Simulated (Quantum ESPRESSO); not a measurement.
## How volume moves the moments of MnGaGe

Wanted: the trend of the moments of MnGaGe with volume.

Program: Quantum ESPRESSO 7.5. Level of theory: PBE; plane waves with GBRV 1.5 PBE potentials, no spin-orbit coupling. Results are calculated unless marked as measured.

## 1. Set-up

The structure is tetragonal, space group P4/nmm (No. 129). Conventional cell: a = 3.946 Å, b = 3.946 Å, c = 5.911 Å, α = 90.00°, β = 90.00°, γ = 90.00°. Mn has 4 Ge at 2.58 Å and 4 Ga at 2.64 Å and 4 Mn at 2.79 Å nearest. Nearest to Ga lie 5 Ge at 2.50 to 2.79 Å and 4 Mn at 2.64 Å. Nearest to Ge lie 5 Ga at 2.50 to 2.79 Å and 4 Mn at 2.58 Å. Farther neighbours are not listed.

Coordinates:

```cif
data_structure
_symmetry_space_group_name_H-M 'P4/nmm:1'
_symmetry_Int_Tables_number 129
_cell_length_a 3.9460
_cell_length_b 3.9460
_cell_length_c 5.9109
_cell_angle_alpha 90.000
_cell_angle_beta 90.000
_cell_angle_gamma 90.000
_cell_volume 92.04
loop_
_atom_site_label
_atom_site_type_symbol
_atom_site_symmetry_multiplicity
_atom_site_Wyckoff_symbol
_atom_site_fract_x
_atom_site_fract_y
_atom_site_fract_z
_atom_site_occupancy
Mn1 Mn 2 a 0.00000 0.00000 0.00000 1
Ga1 Ga 2 c 0.00000 0.50000 0.70377 1
Ge1 Ge 2 c 0.00000 0.50000 0.28095 1
```

The cell comes from Materials Project 2023-11-01, a database of computed structures, and need not be the stable phase.

## 2. Volume 0.92, ferro ++

All lengths scale alike; the factor is that of the volume. Atoms keep their fractional places. Seeded atoms are those given a starting moment.

Input file pw.in:

```
&CONTROL
  calculation = 'scf'
  prefix = 'pwscf'
  outdir = './tmp'
  pseudo_dir = './pseudo'
  disk_io = 'nowf'
  tprnfor = .true.
  tstress = .true.
/
&SYSTEM
  ibrav = 0
  nat = 6
  ntyp = 3
  ecutwfc = 40
  ecutrho = 280
  nbnd = 64
  occupations = 'smearing'
  smearing = 'fd'
  degauss = 0.00367493
  nspin = 2
  starting_magnetization(1) = 0.2333
  starting_magnetization(2) = 0
  starting_magnetization(3) = 0
/
&ELECTRONS
  conv_thr = 1.2d-08
  electron_maxstep = 150
  mixing_beta = 0.3
/
ATOMIC_SPECIES
Mn     54.9380 mn_pbe_v1.5.uspp.F.UPF
Ga     69.7230 ga_pbe_v1.4.uspp.F.UPF
Ge     72.6300 ge_pbe_v1.4.uspp.F.UPF
CELL_PARAMETERS angstrom
   3.8377936869    0.0000000000    0.0000000000
   0.0000000000    3.8377936869    0.0000000000
   0.0000000000    0.0000000000    5.7488577863
ATOMIC_POSITIONS crystal
Mn      0.0000000000    0.0000000000    0.0000000000
Mn      0.5000000000    0.5000000000    0.0000000000
Ga      0.0000000000    0.5000000000    0.7037730000
Ga      0.5000000000    0.0000000000    0.2962270000
Ge      0.0000000000    0.5000000000    0.2809470000
Ge      0.5000000000    0.0000000000    0.7190530000
K_POINTS automatic
8 8 8 0 0 0
```

Started as:

```sh
$ OMP_NUM_THREADS=1 mpirun -n 4 pw.x -nk 4 -in pw.in > pw.out
```

Output:

```text
Program PWSCF v.7.5 starts

     Message from routine setup:
     using ibrav=0 with symmetry is DISCOURAGED, use correct ibrav instead

     K-points division:     npool     =       4
     Subspace diagonalization in iterative solution of the eigenvalue problem:

     bravais-lattice index     =            0
     lattice parameter (alat)  =       7.2524  a.u.
     unit-cell volume          =     571.4016 (a.u.)^3
     number of atoms/cell      =            6
     number of atomic types    =            3
     number of electrons       =        96.00
     number of Kohn-Sham states=           64
     kinetic-energy cutoff     =      40.0000  Ry
     charge density cutoff     =     280.0000  Ry
     scf convergence threshold =      1.2E-08
     mixing beta               =       0.3000
     number of iterations used =            8  plain     mixing
     Exchange-correlation=  SLA  PW   PBX  PBC
                           (   1   4   3   4   0   0   0)

     celldm(1)=   7.252379  celldm(2)=   0.000000  celldm(3)=   0.000000
     celldm(4)=   0.000000  celldm(5)=   0.000000  celldm(6)=   0.000000

     crystal axes: (cart. coord. in units of alat)
               a(1) = (   1.000000   0.000000   0.000000 )
               a(2) = (   0.000000   1.000000   0.000000 )
               a(3) = (   0.000000   0.000000   1.497959 )

     reciprocal axes: (cart. coord. in units 2 pi/alat)
               b(1) = (  1.000000  0.000000  0.000000 )
               b(2) = (  0.000000  1.000000  0.000000 )
               b(3) = (  0.000000  0.000000  0.667575 )

     PseudoPot. # 1 for Mn read from file:
     mn_pbe_v1.5.uspp.F.UPF
     Pseudo is Ultrasoft + core correction, Zval = 15.0

     PseudoPot. # 2 for Ga read from file:
     ga_pbe_v1.4.uspp.F.UPF
     Pseudo is Ultrasoft + core correction, Zval = 19.0

     PseudoPot. # 3 for Ge read from file:
     ge_pbe_v1.4.uspp.F.UPF
     Pseudo is Ultrasoft + core correction, Zval = 14.0

     atomic species   valence    mass     pseudopotential
     Mn               15.00    54.93800     Mn( 1.00)
     Ga               19.00    69.72300     Ga( 1.00)
     Ge               14.00    72.63000     Ge( 1.00)

     Starting magnetic structure
     atomic species   magnetization
     Mn              0.233
     Ga              0.000
     Ge              0.000

     16 Sym. Ops., with inversion, found ( 8 have fractional translation)

   Cartesian axes

     site n.     atom                  positions (alat units)
         1        Mn     tau(   1) = (   0.0000000   0.0000000   0.0000000  )
         2        Mn     tau(   2) = (   0.5000000   0.5000000   0.0000000  )
         3        Ga     tau(   3) = (   0.0000000   0.5000000   1.0542231  )
         4        Ga     tau(   4) = (   0.5000000   0.0000000   0.4437359  )
         5        Ge     tau(   5) = (   0.0000000   0.5000000   0.4208471  )
         6        Ge     tau(   6) = (   0.5000000   0.0000000   1.0771119  )

     number of k points=    75  Fermi-Dirac smearing, width (Ry)=  0.0037
                       cart. coord. in units 2pi/alat
        k(    1) = (   0.0000000   0.0000000   0.0000000), wk =   0.0019531
        k(    2) = (   0.0000000   0.0000000   0.0834469), wk =   0.0039062
        k(    3) = (   0.0000000   0.0000000   0.1668937), wk =   0.0039062
        k(    4) = (   0.0000000   0.0000000   0.2503406), wk =   0.0039062
        k(    5) = (   0.0000000   0.0000000  -0.3337875), wk =   0.0019531
        [... 70 further k-points ...]

     Dense  grid:    45185 G-vectors     FFT dimensions: (  40,  40,  60)

     Smooth grid:    19539 G-vectors     FFT dimensions: (  30,  30,  45)

     Check: negative core charge=   -0.000028
     Generating pointlists ...
     new r_m :   0.2696 (alat units)  1.9551 (a.u.) for type    1
     new r_m :   0.2613 (alat units)  1.8948 (a.u.) for type    2
     new r_m :   0.2613 (alat units)  1.8948 (a.u.) for type    3

     Initial potential from superposition of free atoms

     starting charge      92.9981, renormalised to      96.0000
     Starting wfcs are   68 randomized atomic wfcs

     Self-consistent Calculation

     iteration #  1     ecut=    40.00 Ry     beta= 0.30
     Davidson diagonalization with overlap
     ethr =  1.00E-02,  avg # of iterations =  4.7

     total energy              =   -1679.25043398 Ry
     estimated scf accuracy    <       6.91742721 Ry

     total magnetization       =     4.40 Bohr mag/cell
     absolute magnetization    =     4.89 Bohr mag/cell

     iteration #  2     ecut=    40.00 Ry     beta= 0.30
     Davidson diagonalization with overlap
     ethr =  7.21E-03,  avg # of iterations =  2.0

     total energy              =   -1680.19724759 Ry
     estimated scf accuracy    <       0.86705208 Ry

     total magnetization       =     4.54 Bohr mag/cell
     absolute magnetization    =     5.15 Bohr mag/cell

     [... further iterations left out ...]

     iteration # 16     ecut=    40.00 Ry     beta= 0.30
     Davidson diagonalization with overlap
     ethr =  1.95E-10,  avg # of iterations =  2.9

     total energy              =   -1680.43222990 Ry
     estimated scf accuracy    <       0.00000003 Ry

     total magnetization       =     3.52 Bohr mag/cell
     absolute magnetization    =     4.05 Bohr mag/cell

     iteration # 17     ecut=    40.00 Ry     beta= 0.30
     Davidson diagonalization with overlap
     ethr =  2.68E-11,  avg # of iterations =  2.8

     Magnetic moment per site  (integrated on atomic sphere of radius R)
     atom   1 (R=0.270)  charge= 13.4528  magn=  1.7988
     atom   2 (R=0.270)  charge= 13.4528  magn=  1.7988
     atom   3 (R=0.261)  charge= 17.0720  magn= -0.0227
     atom   4 (R=0.261)  charge= 17.0720  magn= -0.0227
     atom   5 (R=0.261)  charge= 11.8331  magn= -0.0487
     atom   6 (R=0.261)  charge= 11.8331  magn= -0.0487

     End of self-consistent calculation

     Number of k-points >= 100: set verbosity='high' to print the bands.

     the Fermi energy is    15.6218 ev

!    total energy              =   -1680.43223006 Ry
     estimated scf accuracy    <          3.6E-09 Ry
     smearing contrib. (-TS)   =      -0.00211985 Ry
     internal energy E=F+TS    =   -1680.43011020 Ry

     The total energy is F=E-TS. E is the sum of the following terms:
     one-electron contribution =   -1050.68870464 Ry
     hartree contribution      =     594.18368914 Ry
     xc contribution           =    -267.39671875 Ry
     ewald contribution        =    -956.52837595 Ry

     total magnetization       =     3.52 Bohr mag/cell
     absolute magnetization    =     4.05 Bohr mag/cell

     convergence has been achieved in  17 iterations

     Forces acting on atoms (cartesian axes, Ry/au):

     atom    1 type  1   force =     0.00000000    0.00000000    0.00000000
     atom    2 type  1   force =     0.00000000    0.00000000    0.00000000
     atom    3 type  2   force =     0.00000000    0.00000000    0.00670957
     atom    4 type  2   force =     0.00000000    0.00000000   -0.00670957
     atom    5 type  3   force =     0.00000000    0.00000000   -0.00904421
     atom    6 type  3   force =     0.00000000    0.00000000    0.00904421

     Total force =     0.015926     Total SCF correction =     0.000279

     Computing stress (Cartesian axis) and pressure

          total   stress  (Ry/bohr**3)                   (kbar)     P=       86.32
   0.00058886   0.00000000   0.00000000           86.62        0.00        0.00
   0.00000000   0.00058886   0.00000000            0.00       86.62        0.00
   0.00000000   0.00000000   0.00058274            0.00        0.00       85.72

=------------------------------------------------------------------------------=
   JOB DONE.
=------------------------------------------------------------------------------=
```

Elapsed: 3.2 min, on 4 MPI ranks of Intel Xeon at 2.70GHz, shared host; peak memory 0.84 GiB.

Spin moment in the atom's sphere by atom:

```tsv
atom	spin moment in the atom's sphere (μB)
Mn1	1.80
Mn2	1.80
Ga3	-0.02
Ga4	-0.02
Ge5	-0.05
Ge6	-0.05
```

Read from the output:

```yaml
smearing_term_ts: 0.02884 eV
pressure: 8.632 GPa
magnetization: 3.521 μB
absolute_magnetization: 4.046 μB
final_state: ferromagnetic
```

## 3. Volume 0.92, antiferro +-

pw.in, as its differences from that of step 2:

```diff
@@ -12,6 +12,6 @@
   nat = 6
-  ntyp = 3
+  ntyp = 4
   ecutwfc = 40
   ecutrho = 280
-  nbnd = 64
+  nbnd = 60
   occupations = 'smearing'
@@ -21,4 +21,5 @@
   starting_magnetization(1) = 0.2333
-  starting_magnetization(2) = 0
+  starting_magnetization(2) = -0.2333
   starting_magnetization(3) = 0
+  starting_magnetization(4) = 0
 /
@@ -30,3 +31,4 @@
 ATOMIC_SPECIES
-Mn     54.9380 mn_pbe_v1.5.uspp.F.UPF
+Mn1    54.9380 mn_pbe_v1.5.uspp.F.UPF
+Mn2    54.9380 mn_pbe_v1.5.uspp.F.UPF
 Ga     69.7230 ga_pbe_v1.4.uspp.F.UPF
@@ -38,4 +40,4 @@
 ATOMIC_POSITIONS crystal
-Mn      0.0000000000    0.0000000000    0.0000000000
-Mn      0.5000000000    0.5000000000    0.0000000000
+Mn1     0.0000000000    0.0000000000    0.0000000000
+Mn2     0.5000000000    0.5000000000    0.0000000000
 Ga      0.0000000000    0.5000000000    0.7037730000
```

Output:

```text
     [... lines left out ...]
Program PWSCF v.7.5 starts
     [... lines left out ...]
     number of atoms/cell      =            6
     [... lines left out ...]
     number of electrons       =        96.00
     number of Kohn-Sham states=           60
     kinetic-energy cutoff     =      40.0000  Ry
     charge density cutoff     =     280.0000  Ry
     scf convergence threshold =      1.2E-08
     [... lines left out ...]
      8 Sym. Ops. (no inversion) found
     [... lines left out ...]
     number of k points=    75  Fermi-Dirac smearing, width (Ry)=  0.0037
     [... lines left out ...]
     iteration # 15     ecut=    40.00 Ry     beta= 0.30
     [... lines left out ...]
     Magnetic moment per site  (integrated on atomic sphere of radius R)
     atom   1 (R=0.270)  charge= 13.4539  magn=  2.1794
     atom   2 (R=0.270)  charge= 13.4539  magn= -2.1797
     atom   3 (R=0.261)  charge= 17.0778  magn=  0.0000
     atom   4 (R=0.261)  charge= 17.0778  magn=  0.0000
     atom   5 (R=0.261)  charge= 11.8404  magn=  0.0000
     atom   6 (R=0.261)  charge= 11.8404  magn=  0.0000
     [... lines left out ...]
     the Fermi energy is    15.5204 ev
!    total energy              =   -1680.41020194 Ry
     estimated scf accuracy    <          9.7E-09 Ry
     smearing contrib. (-TS)   =      -0.00238253 Ry
     [... lines left out ...]
     total magnetization       =    -0.00 Bohr mag/cell
     absolute magnetization    =     4.95 Bohr mag/cell
     convergence has been achieved in  15 iterations
     [... lines left out ...]
     Total force =     0.013988     Total SCF correction =     0.000341
     [... lines left out ...]
          total   stress  (Ry/bohr**3)                   (kbar)     P=      117.30
     [... lines left out ...]
```

The job ended after 2.5 min (4 MPI ranks; peak memory 0.82 GiB).

Spin moment in the atom's sphere by atom:

```tsv
atom	spin moment in the atom's sphere (μB)
Mn1	2.18
Mn2	-2.18
Ga3	0.00
Ga4	0.00
Ge5	0.00
Ge6	0.00
```

Read from the output:

* smearing term TS: 0.03242 eV
* pressure: 11.73 GPa
* magnetization: 0 μB
* absolute magnetization: 4.954 μB
* final state: antiferromagnetic

## 4. Volume 0.92, no spin polarisation

pw.in, as its differences from that of step 3:

```diff
@@ -12,3 +12,3 @@
   nat = 6
-  ntyp = 4
+  ntyp = 3
   ecutwfc = 40
@@ -19,7 +19,2 @@
   degauss = 0.00367493
-  nspin = 2
-  starting_magnetization(1) = 0.2333
-  starting_magnetization(2) = -0.2333
-  starting_magnetization(3) = 0
-  starting_magnetization(4) = 0
 /
@@ -31,4 +26,3 @@
 ATOMIC_SPECIES
-Mn1    54.9380 mn_pbe_v1.5.uspp.F.UPF
-Mn2    54.9380 mn_pbe_v1.5.uspp.F.UPF
+Mn     54.9380 mn_pbe_v1.5.uspp.F.UPF
 Ga     69.7230 ga_pbe_v1.4.uspp.F.UPF
@@ -40,4 +34,4 @@
 ATOMIC_POSITIONS crystal
-Mn1     0.0000000000    0.0000000000    0.0000000000
-Mn2     0.5000000000    0.5000000000    0.0000000000
+Mn      0.0000000000    0.0000000000    0.0000000000
+Mn      0.5000000000    0.5000000000    0.0000000000
 Ga      0.0000000000    0.5000000000    0.7037730000
```

Output:

```text
     [... lines left out ...]
Program PWSCF v.7.5 starts
     [... lines left out ...]
     number of atoms/cell      =            6
     [... lines left out ...]
     number of electrons       =        96.00
     number of Kohn-Sham states=           60
     kinetic-energy cutoff     =      40.0000  Ry
     charge density cutoff     =     280.0000  Ry
     scf convergence threshold =      1.2E-08
     [... lines left out ...]
     16 Sym. Ops., with inversion, found ( 8 have fractional translation)
     [... lines left out ...]
     number of k points=    75  Fermi-Dirac smearing, width (Ry)=  0.0037
     [... lines left out ...]
     iteration # 12     ecut=    40.00 Ry     beta= 0.30
     [... lines left out ...]
     the Fermi energy is    15.3604 ev
!    total energy              =   -1680.38700442 Ry
     estimated scf accuracy    <          3.3E-09 Ry
     smearing contrib. (-TS)   =      -0.00493821 Ry
     [... lines left out ...]
     convergence has been achieved in  12 iterations
     [... lines left out ...]
     Total force =     0.080241     Total SCF correction =     0.000098
     [... lines left out ...]
          total   stress  (Ry/bohr**3)                   (kbar)     P=       52.54
     [... lines left out ...]
```

Wall time 77 s (4 MPI ranks); peak memory 0.61 GiB.

Read from the output:

| Quantity | Value |
| --- | --- |
| smearing term TS | 0.06719 eV |
| pressure | 5.254 GPa |
| final state | non-magnetic (no spin polarisation) |

## 5. Volume 1.08, ferro ++

pw.in, as its differences from that of step 4:

```diff
@@ -15,3 +15,3 @@
   ecutrho = 280
-  nbnd = 60
+  nbnd = 64
   occupations = 'smearing'
@@ -19,2 +19,6 @@
   degauss = 0.00367493
+  nspin = 2
+  starting_magnetization(1) = 0.2333
+  starting_magnetization(2) = 0
+  starting_magnetization(3) = 0
 /
@@ -30,5 +34,5 @@
 CELL_PARAMETERS angstrom
-   3.8377936869    0.0000000000    0.0000000000
-   0.0000000000    3.8377936869    0.0000000000
-   0.0000000000    0.0000000000    5.7488577863
+   4.0484949340    0.0000000000    0.0000000000
+   0.0000000000    4.0484949340    0.0000000000
+   0.0000000000    0.0000000000    6.0644796262
 ATOMIC_POSITIONS crystal
```

Output:

```text
     [... lines left out ...]
Program PWSCF v.7.5 starts
     [... lines left out ...]
     number of atoms/cell      =            6
     [... lines left out ...]
     number of electrons       =        96.00
     number of Kohn-Sham states=           64
     kinetic-energy cutoff     =      40.0000  Ry
     charge density cutoff     =     280.0000  Ry
     scf convergence threshold =      1.2E-08
     [... lines left out ...]
     16 Sym. Ops., with inversion, found ( 8 have fractional translation)
     [... lines left out ...]
     number of k points=    75  Fermi-Dirac smearing, width (Ry)=  0.0037
     [... lines left out ...]
     iteration # 14     ecut=    40.00 Ry     beta= 0.30
     [... lines left out ...]
     Magnetic moment per site  (integrated on atomic sphere of radius R)
     atom   1 (R=0.270)  charge= 13.5537  magn=  2.5045
     atom   2 (R=0.270)  charge= 13.5537  magn=  2.5045
     atom   3 (R=0.261)  charge= 17.2204  magn= -0.0409
     atom   4 (R=0.261)  charge= 17.2204  magn= -0.0409
     atom   5 (R=0.261)  charge= 12.0232  magn= -0.0822
     atom   6 (R=0.261)  charge= 12.0232  magn= -0.0822
     [... lines left out ...]
     the Fermi energy is    12.7533 ev
!    total energy              =   -1680.43382631 Ry
     estimated scf accuracy    <          6.4E-09 Ry
     smearing contrib. (-TS)   =      -0.00164305 Ry
     [... lines left out ...]
     total magnetization       =     4.72 Bohr mag/cell
     absolute magnetization    =     5.64 Bohr mag/cell
     convergence has been achieved in  14 iterations
     [... lines left out ...]
     Total force =     0.015054     Total SCF correction =     0.000241
     [... lines left out ...]
          total   stress  (Ry/bohr**3)                   (kbar)     P=      -69.81
     [... lines left out ...]
```

Run time: 4.1 min. Hardware: 4 MPI ranks; peak memory 0.95 GiB; 16 min of CPU time.

Read from the output:

```yaml
smearing_term_ts: 0.02235 eV
pressure: -6.981 GPa
magnetization: 4.718 μB
absolute_magnetization: 5.644 μB
final_state: ferromagnetic
largest_moment: 2.505 μB
```

[end of part 1 of 2]

[Logs and program files are shortened in this print: banners, set-up blocks, solver, clock and traceback lines can be left out without a mark of their own.]

[Logs are printed without paths, hosts, clocks, repeated set-up lines and the standing remarks that a program may print on its own settings, such as how far it seeks lower states.]

[Hosts, paths, dates, database ids (printed as entryN), source tags and the programs' standing remarks are cut or masked in the printed files.]

[Where a cell is said to come from a database of computed structures, the database is the Materials Project.]
